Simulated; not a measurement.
# GdIn3: parallel and opposed starts, part 2 of 2

Aim: find out whether GdIn3 carries moments, and which collinear order costs least.

Plane-wave spin-polarised DFT; first run at PBEsol with U = 6 eV on Gd f; each input names its own settings.

So far, largest site moment (μB): step 2 (start 1: ferro +) 7.13; step 3 (run 2 (antiferro q=(1/2,1/2,1/2) +−)) 7.15.

In doubt: couplings from runs with rigid moments are approximate, which bears on exchange couplings and what follows from them.

### 4. Run 3 (antiferro q=(0,1/2,1/2) +−)

Level of this step: PBEsol with U = 6 eV on Gd f; plane-wave spin-polarised DFT, collinear, default PAW files, self-consistent single point.

A self-consistent run from these starting moments shows which magnetic state they lead to.

This order needs a doubled cell of 8 atoms.

This run holds the same structure in another cell (a 9.279 → 4.639 Å, b 6.561 → 9.279 Å, α 60.0 → 45.0°, β 45.0 → 90.0°, γ 45.0 → 90.0°).

input.yaml

```yaml
crystal:
  lattice:
    - [4.63934027, 0.0, 0.0]
    - [0.0, 9.27868054, 0.0]
    - [0.0, 4.63934027, 4.63934027]
  atoms:
    - { symbol: Gd, position: [0.0, 0.0, 0.0], spin: 7.0 }
    - { symbol: Gd, position: [0.0, 0.5, 0.0], spin: -7.0 }
    - { symbol: In, position: [0.5, 0.75, 0.5] }
    - { symbol: In, position: [0.5, 0.25, 0.5] }
    - { symbol: In, position: [0.0, 0.0, 0.5] }
    - { symbol: In, position: [0.0, 0.5, 0.5] }
    - { symbol: In, position: [0.5, 0.25, 0.0] }
    - { symbol: In, position: [0.5, 0.75, 0.0] }
magnetization:
  spin_polarized: true
kpoints:
  mp_grid: { grid: [8, 4, 8] }
hamiltonian:
  xc: pbesol
  hubbard:
    sites: [{ species: Gd, l: f, u_eff: 6.0 }]
    projectors: ortho-atomic
scf:
  occupations: { method: fermi_dirac, width: 0.1 }
  lower_state_search: "off"
checkpoint:
  write: ground.run
  compress: false
  write_wavefunctions: false
  write_every: 100000
```

On the command line:

```
> dft run input.yaml --threads 4 --pin off --max-ram 8192MiB --backend cpu --events-out ev --progress --plain --runs-dir out
```

Numbers of over 12 decimals in the logs are rounded to 6 here.

What it wrote:

```text
[...]
Crystal: 8 atoms, lattice volume = 199.709 Å³
Basis set: ecut = 420 eV, 3891 PW (Γ)
Bands: 77, of which v1, the nominal top of the filled ones, is band 57 counted from 1 (56 counted from 0)
Symmetry: 16 space group operations
[...]
k-points: 45 of 256
[...]
Starting moments: Σ|m| = 14 μB on 2 of 8 sites
[...]
Free energy (F): -51612.059372 eV
[...]
Internal energy: -51611.958877 eV  (E = F + TS)
E sigma→0 (E₀):  -51612.009125 eV
Entropy (-TS):   -0.100495 eV (-12.562 meV/atom)
Fermi energy:    12.228495 eV
[...]
Occupation matrices written to <dir>
[key lines of the parts left out:]
SCF converged after 15 iterations
Magnetization: 0.0000 μB (57.0000 up, 57.0000 down)
```

It took 16 s on 4 threads of Arm Neoverse V2, shared host; peak memory 1.5 GiB; 64 s of CPU time.

Site moment by atom:

```
atom  site moment (μB)
 Gd1              7.19
 Gd2             -7.19
 In3              0.00
 In4              0.00
 In5              0.00
 In6              0.00
 In7              0.00
 In8              0.00
```

The run ends antiferromagnetic, with moments up to 7.19 μB, 4.30 meV an atom below the first run in free energy.

### 5. Start 4: antiferro q=(0,0,1/2) +−

This order needs a doubled cell of 8 atoms.

This run holds the same structure in another cell (b 9.279 → 4.639 Å, c 6.561 → 9.279 Å, α 45.0 → 90.0°).

input.yaml, the sections that differ from step 4:

```yaml
crystal:
  lattice:
    - [4.63934027, 0.0, 0.0]
    - [0.0, 4.63934027, 0.0]
    - [0.0, 0.0, 9.27868054]
  atoms:
    - { symbol: Gd, position: [0.0, 0.0, 0.0], spin: 7.0 }
    - { symbol: Gd, position: [0.0, 0.0, 0.5], spin: -7.0 }
    - { symbol: In, position: [0.5, 0.0, 0.25] }
    - { symbol: In, position: [0.5, 0.0, 0.75] }
    - { symbol: In, position: [0.0, 0.5, 0.25] }
    - { symbol: In, position: [0.0, 0.5, 0.75] }
    - { symbol: In, position: [0.5, 0.5, 0.0] }
    - { symbol: In, position: [0.5, 0.5, 0.5] }
kpoints:
  mp_grid: { grid: [8, 8, 4] }
# magnetization, hamiltonian, scf, checkpoint: as in step 4
```

What it wrote:

```text
[...]
Crystal: 8 atoms, lattice volume = 199.709 Å³
Basis set: ecut = 420 eV, 3871 PW (Γ)
Bands: 77, of which v1, the nominal top of the filled ones, is band 57 counted from 1 (56 counted from 0)
Symmetry: 16 space group operations
[...]
k-points: 45 of 256
[...]
Starting moments: Σ|m| = 14 μB on 2 of 8 sites
[...]
Free energy (F): -51612.047631 eV
[...]
Internal energy: -51611.945726 eV  (E = F + TS)
E sigma→0 (E₀):  -51611.996679 eV
Entropy (-TS):   -0.101905 eV (-12.738 meV/atom)
Fermi energy:    12.224909 eV
[...]
Occupation matrices written to <dir>
[key lines of the parts left out:]
SCF converged after 15 iterations
Magnetization: 0.0000 μB (57.0000 up, 57.0000 down)
```

Elapsed: 13 s, on 4 threads; peak memory 1.4 GiB.

The run ends antiferromagnetic, with moments up to 7.17 μB, 2.83 meV an atom below the first run in free energy.

### 6. The states side by side

Lowest of the starts tried; no proof of the ground state. Ranking, by row:

| typed order | final state | order kept | energy over the lowest (meV an atom) | energy (meV a magnetic atom) | largest moment (μB) | net moment (μB a cell) | atoms |
| --- | --- | --- | --- | --- | --- | --- | --- |
| antiferro q=(0,1/2,1/2) +- | antiferromagnetic | yes | 0 | 0 | 7.19 | 0 | 8 |
| antiferro q=(0,0,1/2) +- | antiferromagnetic | yes | 1.468 | 5.871 | 7.166 | 0 | 8 |
| antiferro q=(1/2,1/2,1/2) +- | antiferromagnetic | yes | 3.041 | 12.16 | 7.15 | 0 | 8 |
| ferro + | ferromagnetic | yes | 4.296 | 17.18 | 7.131 | 7.163 | 4 |

### 7. Do the couplings give these energies?

Couplings from a run on the lowest state (rigid moments), the nearest shells, then any above a tenth of the largest J:

```
 pair  distance (Å)  mean J (meV)  range within the shell (meV)
Gd–Gd          4.64        -0.612                         0.099
Gd–Gd          6.56        -0.570                             0
Gd–Gd          8.04         0.177                             0
Gd–Gd          9.28       0.00650                             0
```

With E = −Σ J e·e over ordered pairs, summed pair by pair out to 10.37 Å, the orders cost (meV a magnetic atom):

```
                 typed order  self-consistent  from the couplings
  antiferro q=(0,1/2,1/2) +-              0.0                 0.0
    antiferro q=(0,0,1/2) +-              5.9                 5.0
antiferro q=(1/2,1/2,1/2) +-             12.2                10.3
                     ferro +             17.2                13.4
```

### 8. Results

| Property | Result |
| --- | --- |
| lowest state found | antiferromagnetic (typed antiferro q=(0,1/2,1/2) +−) |
| largest site moment in that state | 7.19 μB |
| net moment a cell in that state | 0 μB |
| next state | antiferromagnetic, 5.87 meV a magnetic atom higher |

In words: Of the runs that finished, the antiferromagnetic state from the start «antiferro q=(0,1/2,1/2) +−» lies lowest, with moments up to 7.19 μB, 5.9 meV a magnetic atom below the next, another antiferromagnetic state. The moments on Gd change by no more than 1 % between the orders, so they keep their size. The couplings rank the orders as the self-consistent runs do; the largest miss is 3.81 meV, on an order at 17.2 meV.

To bear in mind: Only free energies at a smearing of 0.1 eV are compared; with states at the Fermi level the differences shift at zero width. Only 4 distinct end states were reached, which is no proof of the ground state: further patterns and wavevectors are not in the ranking. The cell is a computed entry of a database, at its computed volume; whether it is the phase that this substance takes at low temperature was not checked, so the results belong to this structure alone. The program's own search for lower states was off in the run that this rests on. The 4f shell is half filled, so it carries no orbital moment to first order.

[Logs and program files are shortened in this print: banners, set-up blocks, solver, clock and traceback lines can be left out without a mark of their own.]

[Logs are printed without paths, hosts, clocks, repeated set-up lines and the standing remarks that a program may print on its own settings, such as how far it seeks lower states.]

[Hosts, paths, dates, database ids (printed as entryN), source tags and the programs' standing remarks are cut or masked in the printed files.]

[Where a cell is said to come from a database of computed structures, the database is the Materials Project.]
